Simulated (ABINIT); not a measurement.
# SiC (F-43m): a self-consistent loop beyond G0W0, cycle by cycle, part 2 of 4

Aim: iterate the self-energy on SiC (F-43m) and follow the gap from cycle to cycle.

ABINIT 10.8.3; PBE and many-body steps on it, plane waves. Known limits of the many-body steps: not at the basis limit.

So far. Step 4 (G0W0): The gap on the mesh goes from 1.36 eV to 2.09 eV, a correction of +0.72 eV. Step 5 (QSGW, cycle 1): Against G0W0 in ABINIT (6×6×6 mesh, 99 bands, screening to 217.7 eV, Godby-Needs plasmon pole), the gap moves by +0.190 eV.

**6. Screening, 6×6×6 mesh, 99 bands, screening to 217.7 eV**

This step: RPA screening on PBE, plane waves, norm-conserving pseudopotentials.

Contents of run.abi:

```
acell 3*1.0 Angstrom
rprim 
  -0.000000000000 2.179000000000 2.179000000000
  2.179000000000 0.000000000000 2.179000000000
  2.179000000000 2.179000000000 -0.000000000000
ntypat 2
znucl 14 6
natom 2
typat 1 2
xred 
  0.000000000000 0.000000000000 0.000000000000
  0.250000000000 0.250000000000 0.250000000000
pp_dirpath "pseudos"
pseudos "Si.upf, C.upf"
ecut 37
ngkpt 6 6 6
nshiftk 1
shiftk 0 0 0
kptopt 1
chksymbreak 0
istwfk *1
occopt 1
irdwfk 1
optdriver 3
nband 99
ecuteps 8
inclvkb 2
awtr 1
symchi 1
gwcalctyp 28
mbpt_sciss 1.338 eV
nqptdm 1
qptdm 
  0 0 0
indata_prefix "in"
outdata_prefix "out"
tmpdata_prefix "tmp"
```

Started as:

```console
OMP_NUM_THREADS=1 mpirun -n 8 abinit run.abi > log
```

Log:

```text
.Version 10.8.3 of ABINIT. v10.8.2 released Aug 2026.

 Symmetries : space group F-4 3 m (#216); Bravais cF (face-center cubic)
[... echo of the input left out ...]
== DATASET  1 ==================================================================
-   mpi_nproc: 8, omp_nthreads: 1 (-1 if OMP is not activated)

--- !DatasetInfo
iteration_state: {dtset: 1, }
dimensions: {natom: 2, nkpt: 16, mband: 99, nsppol: 1, nspinor: 1, nspden: 1, mpw: 1524, }
cutoff_energies: {ecut:  37.0, pawecutdg:  -1.0, }
electrons: {nelect:   8.00000000E+00, charge:   0.00000000E+00, occopt:   1.00000000E+00, tsmear:   1.00000000E-02, }

 SCREENING: Calculation of the susceptibility and dielectric matrices

 Based on a program developped by R.W. Godby, V. Olevano, G. Onida, and L. Reining.
 Incorporated in ABINIT by V. Olevano, G.-M. Rignanese, and M. Torrent.
.Using double precision arithmetic ; gwpc =  8

[... cell and pseudopotentials left out ...]
--------------------------------------------------------------------------------

 ==== K-mesh for the wavefunctions ====
 Number of points in the irreducible wedge :    16
[... list of points left out ...]
 Together with 24 symmetry operations and time-reversal symmetry
 yields   216 points in the full Brillouin Zone.

 ==== Q-mesh for the screening function ====
 Number of points in the irreducible wedge :    16
[... list of points left out ...]
 Together with 24 symmetry operations and time-reversal symmetry
 yields   216 points in the full Brillouin Zone.

 setmesh: FFT mesh size selected  =    24x   24x   24
          total number of points  =        13824

 vcoul_init : cutoff-mode = AUXILIARY_FUNCTION
 q-points for optical limit:   1
     1)      0.000010    0.000020    0.000030

 Dielectric matrix will be calculated only for some
 selected q points provided by the user through the input variables
 nqptdm and qptdm

- screening: taking advantage of time-reversal symmetry
- Maximum band index for partially occupied states nbvw = 4
- Remaining bands to be divided among processors   nbcw = 95
- Number of bands treated by each node ~11

 rdqps: reading QP wavefunctions of the previous step
        looking for file in_QPS
 file not found, 1st iteration initialized with KS eigenelements

 screening : performing a first self-consistency
 update of the energies in W by a scissor operator
 applying a scissor operator of [eV] :   1.338

 Number of electrons calculated from density =    8.0000; Expected =    8.0000
 average of density, n =  0.057292
 r_s =    1.6092
 omega_plasma =   23.0888 [eV]

 calculating chi0 at frequencies [eV] :
  1    0.000000E+00    0.000000E+00
  2    0.000000E+00    2.308880E+01

--------------------------------------------------------------------------------
  q-point number  1        q = ( 0.000000, 0.000000, 0.000000) [r.l.u.]
--------------------------------------------------------------------------------
[... chi0 elements left out ...]
 For q-point:  0.000010 0.000020 0.000030
  dielectric constant =   6.1765
  dielectric constant without local fields =   6.6882

  Average fulfillment of the sum rule on Im[epsilon] for q-point    1 :     94.28  [%]
[... wings left out ...]
== END DATASET(S) ==============================================================
================================================================================

 -outvars: echo values of variables after computation  --------
           etotal      0.0000000000E+00
            nband          99
             nkpt          16
          spgroup         216
 [... the other variables as echoed above ...]

 Calculation completed.
```

It took 5 s on 8 MPI ranks of AMD EPYC 7R43, shared host; peak memory 0.43 GiB; 36 s of CPU time.

This step gave:

```
ε∞ with local fields, on this mesh, along the program's q direction : 6.176
the same without local fields                                       : 6.688
plasma frequency                                                    : 23.09 eV
plane waves in the screening matrix                                 : 169
```

This screening uses the functional's bands under a rigid shift, the mean opening of the cycle before.

**7. Screening, 6×6×6 mesh, 99 bands, screening to 217.7 eV**

This step: RPA screening on PBE from quasiparticle energies and orbitals, plane waves, norm-conserving pseudopotentials.

run.abi, as its differences from that of step 6:

```diff
@@ -29,7 +29,21 @@
 symchi 1
+irdqps 1
 gwcalctyp 28
-mbpt_sciss 1.338 eV
-nqptdm 1
+nqptdm 15
 qptdm 
-  0 0 0
+  0.1666666667 0.0000000000 0.0000000000
+  0.3333333333 0.0000000000 0.0000000000
+  0.5000000000 0.0000000000 0.0000000000
+  0.1666666667 0.1666666667 0.0000000000
+  0.3333333333 0.1666666667 0.0000000000
+  0.5000000000 0.1666666667 0.0000000000
+  -0.3333333333 0.1666666667 0.0000000000
+  -0.1666666667 0.1666666667 0.0000000000
+  0.3333333333 0.3333333333 0.0000000000
+  0.5000000000 0.3333333333 0.0000000000
+  -0.3333333333 0.3333333333 0.0000000000
+  0.5000000000 0.5000000000 0.0000000000
+  0.5000000000 0.3333333333 0.1666666667
+  -0.3333333333 0.3333333333 0.1666666667
+  -0.3333333333 0.5000000000 0.1666666667
 indata_prefix "in"
```

Contents of mrgscr.stdin:

```
2
merged
q0_SCR
out_SCR
1
```

Started as:

```console
OMP_NUM_THREADS=1 mpirun -n 8 abinit run.abi > log; mrgscr < mrgscr.stdin
```

Log:

```text
.Version 10.8.3 of ABINIT. v10.8.2 released Aug 2026.

 Symmetries : space group F-4 3 m (#216); Bravais cF (face-center cubic)
[... echo of the input left out ...]
== DATASET  1 ==================================================================
-   mpi_nproc: 8, omp_nthreads: 1 (-1 if OMP is not activated)

--- !DatasetInfo
iteration_state: {dtset: 1, }
dimensions: {natom: 2, nkpt: 16, mband: 99, nsppol: 1, nspinor: 1, nspden: 1, mpw: 1524, }
cutoff_energies: {ecut:  37.0, pawecutdg:  -1.0, }
[...]
q-point number  1        q = ( 0.166667, 0.000000, 0.000000) [r.l.u.]
--------------------------------------------------------------------------------
[... chi0 elements left out ...]
  Average fulfillment of the sum rule on Im[epsilon] for q-point    2 :    107.72  [%]

--------------------------------------------------------------------------------
  q-point number  2        q = ( 0.333333, 0.000000, 0.000000) [r.l.u.]
--------------------------------------------------------------------------------
[... chi0 elements left out ...]
  Average fulfillment of the sum rule on Im[epsilon] for q-point    3 :    101.86  [%]

 [... 13 further q-points ...]
```

Wall time 33 s (8 MPI ranks); peak memory 1.1 GiB.

This step gave:

```
plasma frequency                    : 23.09 eV
plane waves in the screening matrix : 169
```

This screening reads the quasiparticle levels of the cycle before.

**8. QSGW, cycle 2**

The corrected levels of the last cycle go back in.

This step: QSGW on PBE, plane waves, norm-conserving pseudopotentials.

run.abi, as its differences from that of step 7:

```diff
@@ -23,12 +23,10 @@
 irdwfk 1
-optdriver 3
+optdriver 4
 nband 99
-ecuteps 8
-inclvkb 2
-awtr 1
-symchi 1
-irdqps 1
 gwcalctyp 28
-nqptdm 15
-qptdm 
+ecutsigx 37
+symsigma 0
+nkptgw 16
+kptgw 
+  0.0000000000 0.0000000000 0.0000000000
   0.1666666667 0.0000000000 0.0000000000
@@ -48,2 +46,24 @@
   -0.3333333333 0.5000000000 0.1666666667
+bdgw 
+  1 14
+  1 14
+  1 14
+  1 14
+  1 14
+  1 14
+  1 14
+  1 14
+  1 14
+  1 14
+  1 14
+  1 14
+  1 14
+  1 14
+  1 14
+  1 14
+ecuteps 8
+irdscr 1
+ppmodel 1
+irdqps 1
+rhoqpmix 0.3
 indata_prefix "in"
```

Started as:

```console
OMP_NUM_THREADS=1 mpirun -n 8 abinit run.abi > log
```

Log:

```text
.Version 10.8.3 of ABINIT. v10.8.2 released Aug 2026.

 Symmetries : space group F-4 3 m (#216); Bravais cF (face-center cubic)
[... echo of the input left out ...]
== DATASET  1 ==================================================================
-   mpi_nproc: 8, omp_nthreads: 1 (-1 if OMP is not activated)

--- !DatasetInfo
iteration_state: {dtset: 1, }
dimensions: {natom: 2, nkpt: 16, mband: 99, nsppol: 1, nspinor: 1, nspden: 1, mpw: 1524, }
cutoff_energies: {ecut:  37.0, pawecutdg:  -1.0, }
[...]
.  kptgw no:  3; Maximum DeltaE = (   0.678  -0.006) for band index: 12
[...]
.  kptgw no: 15; Maximum DeltaE = (   1.774   0.003) for band index: 14
.  kptgw no: 16; Maximum DeltaE = (   1.570  -0.033) for band index: 14

== END DATASET(S) ==============================================================
================================================================================

 -outvars: echo values of variables after computation  --------
           etotal      0.0000000000E+00
            nband          99
             nkpt          16
          spgroup         216
 [... the other variables as echoed above ...]

 Calculation completed.
```

Run time: 7.7 min. Hardware: 8 MPI ranks; peak memory 2 GiB; 61 min of CPU time.

This step gave:

```
quasiparticle gap on the mesh                         : 2.374 eV
gap of the density functional on the mesh             : 1.361 eV
k of the valence top                                  : 0, 0, 0
k of the conduction bottom                            : 0.5, 0.5, 0
least direct quasiparticle gap on the computed points : 5.987 eV
```

Against the cycle before, the gap moves by +0.098 eV.

**9. Screening, 6×6×6 mesh, 99 bands, screening to 217.7 eV**

This step: RPA screening on PBE, plane waves, norm-conserving pseudopotentials.

Contents of run.abi:

```
acell 3*1.0 Angstrom
rprim 
  -0.000000000000 2.179000000000 2.179000000000
  2.179000000000 0.000000000000 2.179000000000
  2.179000000000 2.179000000000 -0.000000000000
ntypat 2
znucl 14 6
natom 2
typat 1 2
xred 
  0.000000000000 0.000000000000 0.000000000000
  0.250000000000 0.250000000000 0.250000000000
pp_dirpath "pseudos"
pseudos "Si.upf, C.upf"
ecut 37
ngkpt 6 6 6
nshiftk 1
shiftk 0 0 0
kptopt 1
chksymbreak 0
istwfk *1
occopt 1
irdwfk 1
optdriver 3
nband 99
ecuteps 8
inclvkb 2
awtr 1
symchi 1
gwcalctyp 28
mbpt_sciss 1.458 eV
nqptdm 1
qptdm 
  0 0 0
indata_prefix "in"
outdata_prefix "out"
tmpdata_prefix "tmp"
```

Log:

```text
.Version 10.8.3 of ABINIT. v10.8.2 released Aug 2026.

 Symmetries : space group F-4 3 m (#216); Bravais cF (face-center cubic)
[... echo of the input left out ...]
== DATASET  1 ==================================================================
-   mpi_nproc: 8, omp_nthreads: 1 (-1 if OMP is not activated)

--- !DatasetInfo
iteration_state: {dtset: 1, }
dimensions: {natom: 2, nkpt: 16, mband: 99, nsppol: 1, nspinor: 1, nspden: 1, mpw: 1524, }
cutoff_energies: {ecut:  37.0, pawecutdg:  -1.0, }
[...]
[... chi0 elements left out ...]
 For q-point:  0.000010 0.000020 0.000030
  dielectric constant =   6.1091
  dielectric constant without local fields =   6.6103

  Average fulfillment of the sum rule on Im[epsilon] for q-point    1 :     94.55  [%]
[... wings left out ...]
== END DATASET(S) ==============================================================
================================================================================

 -outvars: echo values of variables after computation  --------
           etotal      0.0000000000E+00
            nband          99
             nkpt          16
          spgroup         216
 [... the other variables as echoed above ...]

 Calculation completed.
```

Elapsed: 3.8 s, on 8 MPI ranks; peak memory 0.81 GiB; 28 s of CPU time.

This step gave:

```
ε∞ with local fields, on this mesh, along the program's q direction : 6.109
the same without local fields                                       : 6.610
plasma frequency                                                    : 23.09 eV
plane waves in the screening matrix                                 : 169
```

This screening uses the functional's bands under a rigid shift, the mean opening of the cycle before.

**10. Screening, 6×6×6 mesh, 99 bands, screening to 217.7 eV**

This step: RPA screening on PBE from quasiparticle energies and orbitals, plane waves, norm-conserving pseudopotentials.

run.abi, as its differences from that of step 9:

```diff
@@ -29,7 +29,21 @@
 symchi 1
+irdqps 1
 gwcalctyp 28
-mbpt_sciss 1.458 eV
-nqptdm 1
+nqptdm 15
 qptdm 
-  0 0 0
+  0.1666666667 0.0000000000 0.0000000000
+  0.3333333333 0.0000000000 0.0000000000
+  0.5000000000 0.0000000000 0.0000000000
+  0.1666666667 0.1666666667 0.0000000000
+  0.3333333333 0.1666666667 0.0000000000
+  0.5000000000 0.1666666667 0.0000000000
+  -0.3333333333 0.1666666667 0.0000000000
+  -0.1666666667 0.1666666667 0.0000000000
+  0.3333333333 0.3333333333 0.0000000000
+  0.5000000000 0.3333333333 0.0000000000
+  -0.3333333333 0.3333333333 0.0000000000
+  0.5000000000 0.5000000000 0.0000000000
+  0.5000000000 0.3333333333 0.1666666667
+  -0.3333333333 0.3333333333 0.1666666667
+  -0.3333333333 0.5000000000 0.1666666667
 indata_prefix "in"
```

mrgscr.stdin is that of step 7.

Started as:

```console
OMP_NUM_THREADS=1 mpirun -n 8 abinit run.abi > log; mrgscr < mrgscr.stdin
```

Log:

```text
.Version 10.8.3 of ABINIT. v10.8.2 released Aug 2026.

 Symmetries : space group F-4 3 m (#216); Bravais cF (face-center cubic)
[... echo of the input left out ...]
== DATASET  1 ==================================================================
-   mpi_nproc: 8, omp_nthreads: 1 (-1 if OMP is not activated)

--- !DatasetInfo
iteration_state: {dtset: 1, }
dimensions: {natom: 2, nkpt: 16, mband: 99, nsppol: 1, nspinor: 1, nspden: 1, mpw: 1524, }
cutoff_energies: {ecut:  37.0, pawecutdg:  -1.0, }
[...]
q-point number  1        q = ( 0.166667, 0.000000, 0.000000) [r.l.u.]
--------------------------------------------------------------------------------
[... chi0 elements left out ...]
  Average fulfillment of the sum rule on Im[epsilon] for q-point    2 :    108.30  [%]

--------------------------------------------------------------------------------
  q-point number  2        q = ( 0.333333, 0.000000, 0.000000) [r.l.u.]
--------------------------------------------------------------------------------
[... chi0 elements left out ...]
  Average fulfillment of the sum rule on Im[epsilon] for q-point    3 :    102.61  [%]

 [... 13 further q-points ...]
```

Run time: 28 s. Hardware: 8 MPI ranks; peak memory 1.1 GiB.

This step gave:

```yaml
plasma_frequency: 23.09 eV
plane_waves_in_the_screening_matrix: 169
```

This screening reads the quasiparticle levels of the cycle before.

**11. QSGW, cycle 3**

This step: QSGW on PBE, plane waves, norm-conserving pseudopotentials.

run.abi, as its differences from that of step 10:

```diff
@@ -23,12 +23,10 @@
 irdwfk 1
-optdriver 3
+optdriver 4
 nband 99
-ecuteps 8
-inclvkb 2
-awtr 1
-symchi 1
-irdqps 1
 gwcalctyp 28
-nqptdm 15
-qptdm 
+ecutsigx 37
+symsigma 0
+nkptgw 16
+kptgw 
+  0.0000000000 0.0000000000 0.0000000000
   0.1666666667 0.0000000000 0.0000000000
@@ -48,2 +46,24 @@
   -0.3333333333 0.5000000000 0.1666666667
+bdgw 
+  1 14
+  1 14
+  1 14
+  1 14
+  1 14
+  1 14
+  1 14
+  1 14
+  1 14
+  1 14
+  1 14
+  1 14
+  1 14
+  1 14
+  1 14
+  1 14
+ecuteps 8
+irdscr 1
+ppmodel 1
+irdqps 1
+rhoqpmix 0.3
 indata_prefix "in"
```

Started as:

```console
OMP_NUM_THREADS=1 mpirun -n 8 abinit run.abi > log
```

Log:

```text
.Version 10.8.3 of ABINIT. v10.8.2 released Aug 2026.

 Symmetries : space group F-4 3 m (#216); Bravais cF (face-center cubic)
[... echo of the input left out ...]
== DATASET  1 ==================================================================
-   mpi_nproc: 8, omp_nthreads: 1 (-1 if OMP is not activated)

--- !DatasetInfo
iteration_state: {dtset: 1, }
dimensions: {natom: 2, nkpt: 16, mband: 99, nsppol: 1, nspinor: 1, nspden: 1, mpw: 1524, }
cutoff_energies: {ecut:  37.0, pawecutdg:  -1.0, }
[...]
.  kptgw no:  3; Maximum DeltaE = (  -0.108  -0.048) for band index: 14
[...]
.  kptgw no: 15; Maximum DeltaE = (  -0.723   0.002) for band index: 14
.  kptgw no: 16; Maximum DeltaE = (  -0.622   0.004) for band index: 14

== END DATASET(S) ==============================================================
================================================================================

 -outvars: echo values of variables after computation  --------
           etotal      0.0000000000E+00
            nband          99
             nkpt          16
          spgroup         216
 [... the other variables as echoed above ...]

 Calculation completed.
```

The job ended after 8.1 min (8 MPI ranks; peak memory 2 GiB; 65 min of CPU time).

Numbers from this step:

```
quasiparticle gap on the mesh                         : 2.504 eV
gap of the density functional on the mesh             : 1.361 eV
k of the valence top                                  : 0, 0, 0
k of the conduction bottom                            : 0.5, 0.5, 0
least direct quasiparticle gap on the computed points : 6.09 eV
```

Against the cycle before, the gap moves by +0.130 eV.

**12. Screening, 6×6×6 mesh, 99 bands, screening to 217.7 eV**

This step: RPA screening on PBE, plane waves, norm-conserving pseudopotentials.

Contents of run.abi:

```
acell 3*1.0 Angstrom
rprim 
  -0.000000000000 2.179000000000 2.179000000000
  2.179000000000 0.000000000000 2.179000000000
  2.179000000000 2.179000000000 -0.000000000000
ntypat 2
znucl 14 6
natom 2
typat 1 2
xred 
  0.000000000000 0.000000000000 0.000000000000
  0.250000000000 0.250000000000 0.250000000000
pp_dirpath "pseudos"
pseudos "Si.upf, C.upf"
ecut 37
ngkpt 6 6 6
nshiftk 1
shiftk 0 0 0
kptopt 1
chksymbreak 0
istwfk *1
occopt 1
irdwfk 1
optdriver 3
nband 99
ecuteps 8
inclvkb 2
awtr 1
symchi 1
gwcalctyp 28
mbpt_sciss 1.557 eV
nqptdm 1
qptdm 
  0 0 0
indata_prefix "in"
outdata_prefix "out"
tmpdata_prefix "tmp"
```

Log:

```text
.Version 10.8.3 of ABINIT. v10.8.2 released Aug 2026.

 Symmetries : space group F-4 3 m (#216); Bravais cF (face-center cubic)
[... echo of the input left out ...]
== DATASET  1 ==================================================================
-   mpi_nproc: 8, omp_nthreads: 1 (-1 if OMP is not activated)

--- !DatasetInfo
iteration_state: {dtset: 1, }
dimensions: {natom: 2, nkpt: 16, mband: 99, nsppol: 1, nspinor: 1, nspden: 1, mpw: 1524, }
cutoff_energies: {ecut:  37.0, pawecutdg:  -1.0, }
[...]
[... chi0 elements left out ...]
 For q-point:  0.000010 0.000020 0.000030
  dielectric constant =   6.0549
  dielectric constant without local fields =   6.5477

  Average fulfillment of the sum rule on Im[epsilon] for q-point    1 :     94.77  [%]
[... wings left out ...]
== END DATASET(S) ==============================================================
================================================================================

 -outvars: echo values of variables after computation  --------
           etotal      0.0000000000E+00
            nband          99
             nkpt          16
          spgroup         216
 [... the other variables as echoed above ...]

 Calculation completed.
```

It took 4.3 s on 8 MPI ranks; peak memory 0.4 GiB; 31 s of CPU time.

This step gave:

```yaml
eps_infinity_with_local_fields_on_this_mesh_along_the_program_s_q_direction: 6.055
the_same_without_local_fields: 6.548
plasma_frequency: 23.09 eV
plane_waves_in_the_screening_matrix: 169
```

This screening uses the functional's bands under a rigid shift, the mean opening of the cycle before.

[end of part 2 of 4]

[Paths, hosts, dates, memory and timing lines, banners, echoed tables and standing remarks are left out of the program output.]

[Logs are printed without paths, hosts, clocks, repeated set-up lines and the standing remarks that a program may print on its own settings, such as how far it seeks lower states.]

[Runs of the session that timed out or met a known fault of the program may be left out.]

[Hosts, paths, dates, database ids (printed as entryN), source tags and the programs' standing remarks are cut or masked in the printed files.]

[G0W0 gaps are taken among the corrected bands and points alone; a level outside them can change the order at an edge.]

[Where the unnamed code stands beside ABINIT at settings called matched, ABINIT's density can come from a denser mesh and the files from another edition; pairs whose starting gaps differed by over 0.03 eV were left out, so agreement reads better than it is.]
